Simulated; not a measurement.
**Cost against accuracy in the optics of Ba2P (model structure)**

Settings are changed, step by step, from a base run on Ba2P (model structure). The structure is a model built here, which may or may not match a known phase.

Method: DFT, PBE, plane-wave PAW, default files, scalar-relativistic, independent-particle optical response without local fields.

Most raw output is cut from this account.

## (1) Starting point

The cell holds 3 atoms: 2 Ba and 1 P. Cell: a = 4.290 Å, b = 4.290 Å, c = 30.186 Å, α = 90.0°, β = 90.0°, γ = 60.0°. All N replaced by P in a single layer of Ba2N. Vacuum lies along c. The height across the vacuum is the one that the program set for its solve, not the one typed.

## (2) Relaxation

Spectra hang on bond lengths, so the cell is first brought to its minimum.

This step: DFT, PBE, plane-wave PAW, default files, scalar-relativistic, relaxation.

Contents of input.yaml:

```yaml
crystal:
  lattice:
    - [4.28955808, 0.0, 0.0]
    - [2.14477904, 3.71486627, 0.0]
    - [0.0, 0.0, 18.9988205]
  atoms:
    - { symbol: Ba, position: [0.33333333, 0.33333333, 0.58402512] }
    - { symbol: Ba, position: [0.66666667, 0.66666667, 0.41597488] }
    - { symbol: P, position: [0.0, 0.0, 0.5] }
  periodic: [true, true, false]
kpoints:
  mp_grid: { grid: [7, 7, 1] }
scf:
  occupations: { method: fermi_dirac, width: 0.05 }
hamiltonian:
  xc: pbe
  pseudopotentials: { kind: paw }
output:
  forces: true
  stress: true
relax:
  f_tol: 0.02
  max_steps: 50
  cell: {}
```

The run is started by

```bash
> dft run input.yaml --threads 4 --pin off --max-ram 8192MiB --backend cpu --events-out ev --progress --plain --runs-dir out
```

It took 9 s on 4 threads of Intel Xeon Platinum 8559C (Emerald Rapids), shared host; peak memory 0.85 GiB.

With the open boundary the program solves in a cell lengthened to 30.2 Å along the normal; volumes below are of that cell.

Step by step:

```
step  energy less that of the first step (eV)  largest force component (eV/Å)  volume (Å³)
   1                                   0.0000                          1.4529       481.01
   2                                  -0.3537                          0.0201       491.00
   3                                  -0.3577                          0.0132       491.89
   4                                  -0.4867                          0.0591       540.50
   5                                  -0.4954                          0.0328       555.52
   6                                  -0.4957                          0.0115       557.52
  7*                                  -0.4974                          0.0114       557.52
```

Relaxation steps marked * repeat the geometry before them on a plane-wave basis chosen anew for their cell, so energy and pressure can jump there.

The run keeps the 12 symmetry operations that it works with, so distortions that break them were not tested.

```
cell as run  before  after  change
      a (Å)   4.290  4.618  +7.7 %
      b (Å)   4.290  4.618  +7.7 %
```

The atoms that moved most (Å, along periodic axes as changes of fractional coordinates times the final cell, across vacuum about the mean position):

```
atom     dx     dy      dz  length
 Ba1  0.000  0.000   0.105   0.105
 Ba2  0.000  0.000  -0.105   0.105
```

The relaxed structure:

```
Ba P
1.0
     4.61811    0.00000    0.00000
     2.30906    3.99940    0.00000
     0.00000    0.00000   30.18551
Ba P
2 1
Direct
  0.33333 0.33333 0.37107
  0.66667 0.66667 0.25833
  0.00000 0.00000 0.31470
```

The relaxation ends with a largest force component of 0.011 eV/Å.

## (3) Spectrum

With the density converged, the vertical transitions are summed over the zone.

This step: DFT, PBE, plane-wave PAW, default files, scalar-relativistic, independent-particle optical response without local fields.

Contents of input.yaml:

```yaml
crystal:
  lattice:
    - [4.6181140627, 0.0, 0.0]
    - [2.3090570313, 3.9994040958, 0.0]
    - [0.0, 0.0, 18.4]
  atoms:
    - { symbol: Ba, position: [0.3333333333, 0.3333333333, 0.5924725693] }
    - { symbol: Ba, position: [0.6666666667, 0.6666666667, 0.4075274307] }
    - { symbol: P, position: [0.0, 0.0, 0.5] }
kpoints:
  mp_grid: { grid: [9, 9, 1] }
scf:
  occupations: { method: fermi_dirac, width: 0.05 }
hamiltonian:
  xc: pbe
  pseudopotentials: { kind: paw }
output:
  optics:
    e_range: [0, 15]
    de: 0.05
    sigma: 0.1
    drude_damping: 0.05
    nscf_kmesh: { grid: [15, 15, 1] }
    bands: { spectra_wanted_up_to: 15 }
```

Wall time 1.7 min (4 threads); peak memory 2.2 GiB.

Numbers from this step:

- strongest absorbance peak: 14.63 eV
- peak absorbance: 11.90 %
- bands summed: 95
- spectra valid up to: 16.85 eV
- program's estimate of the k-sum error in Im epsilon: 0.1 %
- electrons in the f-sum: 23.82

The absorbance of the free sheet, E ∥ x or y has structure finer than the step of the table below, so its rows give means over 0.5 eV, whole bins alone (the curve runs from 0.3 to 15 eV). Peaks (eV: height): 3.00: 9.30, 3.90: 8.95, 5.20: 7.43, 5.55: 9.07, 6.20: 11.2, 14.65: 11.9.

Table of absorbance of the free sheet, E ∥ x or y by photon energy; means over each step:

photon energy (eV), absorbance of the free sheet, E ∥ x or y (%) and a bar:
```
      1.0        0.5 
      1.5        0.9 #
      2.0        5.0 #############
      2.5        7.6 #####################
      3.0        8.7 ########################
      3.5        7.1 ###################
      4.0        7.3 ####################
      4.5        5.9 ################
      5.0        6.6 ##################
      5.5        7.7 #####################
      6.0        8.2 #######################
      6.5        6.9 ###################
      7.0        4.2 ###########
      7.5        3.6 #########
      8.0        3.1 ########
      8.5        2.5 ######
      9.0        2.4 ######
      9.5        2.1 #####
     10.0        1.4 ###
     10.5        1.7 ####
     11.0        1.5 ###
     11.5        2.0 #####
     12.0        2.4 ######
     12.5        2.0 #####
     13.0        1.9 ####
     13.5        1.4 ###
     14.0        6.1 #################
     14.5       10.7 ##############################
```

## (4) Spin-orbit coupling

Spin-orbit coupling splits p, d and f bands, most on heavy atoms, and doubles the states to solve for.

This step: DFT, PBE, plane-wave PAW, default files, with spin-orbit coupling, independent-particle optical response without local fields.

input.yaml: that of step 3 with these lines changed.

```diff
@@ -15,3 +15,6 @@
   xc: pbe
-  pseudopotentials: { kind: paw }
+  pseudopotentials: { kind: paw_fr }
+magnetization:
+  noncollinear: true
+  spin_orbit: true
 output:
```

Run time: 25 min. Hardware: 4 threads; peak memory 5.6 GiB.

The run was cut off at the time limit after its SCF cycle had converged; no result of it is taken.

## (5) Functional r2SCAN

Against the failed run before it, this one has the functional, the potentials and spin-orbit coupling changed.

One rung up from the GGA: a meta-GGA.

This step: DFT, r2SCAN, plane-wave PAW, default files, scalar-relativistic, independent-particle optical response without local fields.

input.yaml: that of step 4 with these lines changed.

```diff
@@ -14,7 +14,4 @@
 hamiltonian:
-  xc: pbe
-  pseudopotentials: { kind: paw_fr }
-magnetization:
-  noncollinear: true
-  spin_orbit: true
+  xc: r2scan
+  pseudopotentials: { kind: paw }
 output:
```

Total energies of two functionals don't compare. The cutoff isn't typed and follows the default for these files.

Run time: 2.9 min. Hardware: 4 threads; peak memory 2.8 GiB.

This step gave:

| Quantity | Value |
| --- | --- |
| strongest absorbance peak | 6.710 eV |
| peak absorbance | 10.35 % |
| spectra valid up to | 18.12 eV |
| program's estimate of the k-sum error in Im epsilon | 0.24 % |
| electrons in the f-sum | 25.15 |

The absorbance of the free sheet has structure finer than the step of the table below, so its rows give means over 0.5 eV, whole bins alone (the curve runs from 0.3 to 15 eV). Peaks (eV: height): base run 3.00: 9.30, 3.90: 8.95, 5.20: 7.43, 5.55: 9.07, 6.20: 11.2, 14.65: 11.9; functional r2SCAN 2.80: 8.36, 3.15: 9.82, 4.35: 8.88, 5.65: 7.43, 6.10: 9.25, 6.70: 10.3, 14.75: 8.04.

The runs together. The absorbance of the free sheet by photon energy; means over each step:

```
photon energy (eV)  base run (%)  functional r2SCAN (%)
               1.0         0.456                  0.524
               1.5         0.949                  0.411
               2.0          5.02                   2.39
               2.5          7.56                   6.46
               3.0          8.66                   8.26
               3.5          7.06                   7.15
               4.0          7.30                   6.47
               4.5          5.90                   7.38
               5.0          6.57                   5.78
               5.5          7.66                   6.76
               6.0          8.15                   7.66
               6.5          6.87                   8.46
               7.0          4.20                   7.05
               7.5          3.60                   4.23
               8.0          3.14                   3.91
               8.5          2.49                   3.56
               9.0          2.37                   2.84
               9.5          2.12                   2.39
              10.0          1.36                   2.51
              10.5          1.66                   1.57
              11.0          1.49                   1.64
              11.5          2.03                   1.55
              12.0          2.39                   2.03
              12.5          2.03                   2.44
              13.0          1.88                   2.55
              13.5          1.45                   2.07
              14.0          6.12                   1.52
              14.5          10.7                   3.16
```

Against step 3 (now r2SCAN and cutoff 500 eV), the peak absorbance goes from 11.9 % to 10.4 %.

## (6) A changed input

In this try the input is made faulty on purpose, to show what that does.

This step: DFT, PBE, plane-wave PAW, default files, scalar-relativistic, independent-particle optical response without local fields.

input.yaml: that of step 5 with these lines changed.

```diff
@@ -13,4 +13,5 @@
   occupations: { method: fermi_dirac, width: 0.05 }
+  max_iter: 60
 hamiltonian:
-  xc: r2scan
+  xc: pbe
   pseudopotentials: { kind: paw }
@@ -24 +25,3 @@
     bands: { spectra_wanted_up_to: 15 }
+basis:
+  ecutwfc: 60
```

It took 26 s on 4 threads; peak memory 0.82 GiB; 100 s of CPU time.

The run finished. A setting was moved off its sound value on purpose, so it serves as a test and not as the result.

The fault put into the input: a cutoff far too low (basis = {"ecutwfc": 60}).

The base run's input doesn't have this fault.

The absorbance of the free sheet has structure finer than the step of the table below, so its rows give means over 0.5 eV, whole bins alone (the curve runs from 0.3 to 15 eV). Peaks (eV: height): sound run 3.00: 9.30, 3.90: 8.95, 5.20: 7.43, 5.55: 9.07, 6.20: 11.2, 14.65: 11.9; this run 2.90: 9.14, 3.90: 9.41, 4.85: 7.02, 6.00: 9.97, 6.40: 8.46, 10.40: 3.64.

The runs together. The absorbance of the free sheet by photon energy; means over each step:

```
photon energy (eV)  sound run (%)  this run (%)
               1.0          0.456         0.608
               1.5          0.949         0.980
               2.0           5.02          2.90
               2.5           7.56          6.20
               3.0           8.66          8.54
               3.5           7.06          7.04
               4.0           7.30          7.35
               4.5           5.90          4.80
               5.0           6.57          6.34
               5.5           7.66          4.13
               6.0           8.15          8.08
               6.5           6.87          7.14
               7.0           4.20          5.85
               7.5           3.60          3.96
               8.0           3.14          3.43
               8.5           2.49          2.72
               9.0           2.37          3.04
               9.5           2.12          2.73
              10.0           1.36          2.72
              10.5           1.66          3.48
              11.0           1.49          2.44
              11.5           2.03          1.86
              12.0           2.39          1.46
              12.5           2.03          1.37
              13.0           1.88          1.21
              13.5           1.45          1.11
              14.0           6.12         0.968
              14.5           10.7          1.16
```

## (7) Functional LDA

The cell stays as it is, so only the potential changes with the functional.

This step: DFT, LDA, plane-wave PAW, default files, scalar-relativistic, independent-particle optical response without local fields.

input.yaml: that of step 6 with these lines changed.

```diff
@@ -13,5 +13,4 @@
   occupations: { method: fermi_dirac, width: 0.05 }
-  max_iter: 60
 hamiltonian:
-  xc: pbe
+  xc: lda
   pseudopotentials: { kind: paw }
@@ -25,3 +24 @@
     bands: { spectra_wanted_up_to: 15 }
-basis:
-  ecutwfc: 60
```

Elapsed: 95 s, on 4 threads; peak memory 2.2 GiB; 6 min of CPU time.

This step gave:

* strongest absorbance peak: 14.56 eV
* peak absorbance: 11.86 %
* spectra valid up to: 16.83 eV
* program's estimate of the k-sum error in Im epsilon: 0.08 %
* electrons in the f-sum: 23.79

The absorbance of the free sheet has structure finer than the step of the table below, so its rows give means over 0.5 eV, whole bins alone (the curve runs from 0.3 to 15 eV). Peaks (eV: height): base run 3.00: 9.30, 3.90: 8.95, 5.20: 7.43, 5.55: 9.07, 6.20: 11.2, 14.65: 11.9; functional LDA 2.95: 9.43, 3.85: 8.82, 5.50: 9.00, 6.10: 11.4, 14.55: 11.9.

The runs together. Table of absorbance of the free sheet by photon energy; means over each step:

```
photon energy (eV)  base run (%)  functional LDA (%)
               1.0         0.456               0.477
               1.5         0.949                1.23
               2.0          5.02                5.70
               2.5          7.56                7.80
               3.0          8.66                8.86
               3.5          7.06                7.31
               4.0          7.30                7.08
               4.5          5.90                6.02
               5.0          6.57                6.56
               5.5          7.66                7.71
               6.0          8.15                8.56
               6.5          6.87                6.15
               7.0          4.20                3.97
               7.5          3.60                3.39
               8.0          3.14                2.99
               8.5          2.49                2.38
               9.0          2.37                2.32
               9.5          2.12                1.96
              10.0          1.36                1.44
              10.5          1.66                1.60
              11.0          1.49                1.48
              11.5          2.03                2.01
              12.0          2.39                2.28
              12.5          2.03                1.95
              13.0          1.88                1.78
              13.5          1.45                1.67
              14.0          6.12                7.23
              14.5          10.7                10.8
```

## (8) Functional PBEsol

Another local or semilocal functional on the same cell shows how much of the result is the choice of functional.

This step: DFT, PBEsol, plane-wave PAW, default files, scalar-relativistic, independent-particle optical response without local fields.

input.yaml: that of step 7 with these lines changed.

```diff
@@ -14,3 +14,3 @@
 hamiltonian:
-  xc: lda
+  xc: pbesol
   pseudopotentials: { kind: paw }
```

Wall time 98 s (4 threads); peak memory 2.2 GiB; 6.2 min of CPU time.

Numbers from this step:

| Item | Value |
| --- | --- |
| strongest absorbance peak | 14.57 eV |
| peak absorbance | 11.61 % |
| program's estimate of the k-sum error in Im epsilon | 0.1 % |
| electrons in the f-sum | 23.82 |

The absorbance of the free sheet has structure finer than the step of the table below, so its rows give means over 0.5 eV, whole bins alone (the curve runs from 0.3 to 15 eV). Peaks (eV: height): base run 3.00: 9.30, 3.90: 8.95, 5.20: 7.43, 5.55: 9.07, 6.20: 11.2, 14.65: 11.9; functional PBEsol 3.00: 9.13, 3.90: 9.02, 5.55: 9.12, 6.20: 11.2, 14.55: 11.6.

The runs together. Table of absorbance of the free sheet by photon energy; means over each step:

```
photon energy (eV)  base run (%)  functional PBEsol (%)
               1.0         0.456                  0.474
               1.5         0.949                   1.08
               2.0          5.02                   5.36
               2.5          7.56                   7.63
               3.0          8.66                   8.60
               3.5          7.06                   7.19
               4.0          7.30                   7.28
               4.5          5.90                   6.01
               5.0          6.57                   6.68
               5.5          7.66                   7.72
               6.0          8.15                   8.22
               6.5          6.87                   6.71
               7.0          4.20                   4.16
               7.5          3.60                   3.55
               8.0          3.14                   3.06
               8.5          2.49                   2.45
               9.0          2.37                   2.42
               9.5          2.12                   2.06
              10.0          1.36                   1.40
              10.5          1.66                   1.60
              11.0          1.49                   1.46
              11.5          2.03                   1.99
              12.0          2.39                   2.33
              12.5          2.03                   1.98
              13.0          1.88                   1.82
              13.5          1.45                   1.66
              14.0          6.12                   7.04
              14.5          10.7                   10.7
```

Against step 3 (now PBEsol), the peak absorbance goes from 11.9 % to 11.6 %.

## (9) Outcome

| Quantity | Value |
| --- | --- |
| strongest absorbance peak | 14.6 eV |
| peak absorbance | 11.9 % |

In words: In the base run the highest peak of the absorbance, the carriers’ rise at the lowest energies apart, is 11.9 % of normally incident light, at 14.63 eV (E ∥ x, up to 15 eV). In the base run ε includes the program's bounded estimate of what the bands above those summed add. The carriers' damping of 0.05 eV is typed, not computed; it shapes the response at the lowest energies. Spin-orbit coupling is left out of the base run although heavy atoms are present. In the base run the cell is 18.4 Å high, and the in-plane polarisability is (ε − 1) times that height over 4π; a run in another cell uses its own height. The Fermi-Dirac width of 0.05 eV acts as an electron temperature of 580 K in the carriers' term. Besides steps told in other documents, this task had 1 step that ran out of time; those not told in a step above aren't shown.

[Logs are printed without paths, hosts, clocks, repeated set-up lines and the standing remarks that a program may print on its own settings, such as how far it seeks lower states.]

[Hosts, paths, dates, database ids (printed as entryN), source tags and the programs' standing remarks are cut or masked in the printed files.]
